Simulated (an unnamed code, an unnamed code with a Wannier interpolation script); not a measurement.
Planning a run of the unnamed code on AgNO3 (R3c). The input:

```yaml
crystal:
  lattice:
    - [2.58, 1.4895636945, 5.5266666667]
    - [-2.58, 1.4895636945, 5.5266666667]
    - [0.0, -2.979127389, 5.5266666667]
  atoms:
    - { symbol: Ag, position: [-0.022294173, -0.022294173, -0.022294173] }
    - { symbol: Ag, position: [0.477705827, 0.477705827, 0.477705827] }
    - { symbol: "N", position: [0.2272796886, 0.2272796886, 0.2272796886] }
    - { symbol: "N", position: [0.7272796886, 0.7272796886, 0.7272796886] }
    - { symbol: O, position: [0.470863764, 0.2263853071, -0.0153345867] }
    - { symbol: O, position: [-0.0153345867, 0.470863764, 0.2263853071] }
    - { symbol: O, position: [0.2263853071, -0.0153345867, 0.470863764] }
    - { symbol: O, position: [0.4846654133, 0.7263853071, 0.970863764] }
    - { symbol: O, position: [0.7263853071, 0.970863764, 0.4846654133] }
    - { symbol: O, position: [0.970863764, 0.4846654133, 0.7263853071] }
kpoints:
  mp_grid: { grid: [4, 4, 4] }
  band_path:
    path:
      - [[0.0, 0.0, 0.0], [0.5, 0.5, 0.5], [0.78490491, 0.21509509, 0.5]]
      - [[0.5, -0.21509509, 0.21509509], [0.5, 0.0, 0.0], [0.0, 0.0, 0.0], [0.35754755, -0.35754755, 0.0]]
      - [[0.64245245, 0.0, 0.35754755], [0.5, 0.0, 0.5], [0.0, 0.0, 0.0]]
    npoints: 10
hamiltonian:
  xc: lda
scf:
  occupations: { method: fermi_dirac, width: 0.02 }
  n_extra_bands: 14
magnetization:
  noncollinear: true
  spin_orbit: true
output:
  eigenvalues: true
```

```sh
dft run input.yaml --threads 8 --pin off --max-ram 18432MiB --backend cpu --events-out ev --progress --plain --runs-dir out
```

Q: How long will it take on 8 threads of Arm Neoverse V1, shared host, and how much memory?

It took 38 s; on shared hardware allow 19 s to 76 s. Peak host memory was 2.1 GiB. The sizes that set the cost: 2503 plane waves a state, 13 irreducible k points and 10 SCF cycles.

[Paths, hosts, dates, memory and timing lines, banners, echoed tables and standing remarks are left out of the program output.]

[Logs are printed without paths, hosts, clocks, repeated set-up lines and the standing remarks that a program may print on its own settings, such as how far it seeks lower states.]

[Runs of the session that timed out or met a known fault of the program may be left out.]

[Hosts, paths, dates, database ids (printed as entryN), source tags and the programs' standing remarks are cut or masked in the printed files.]
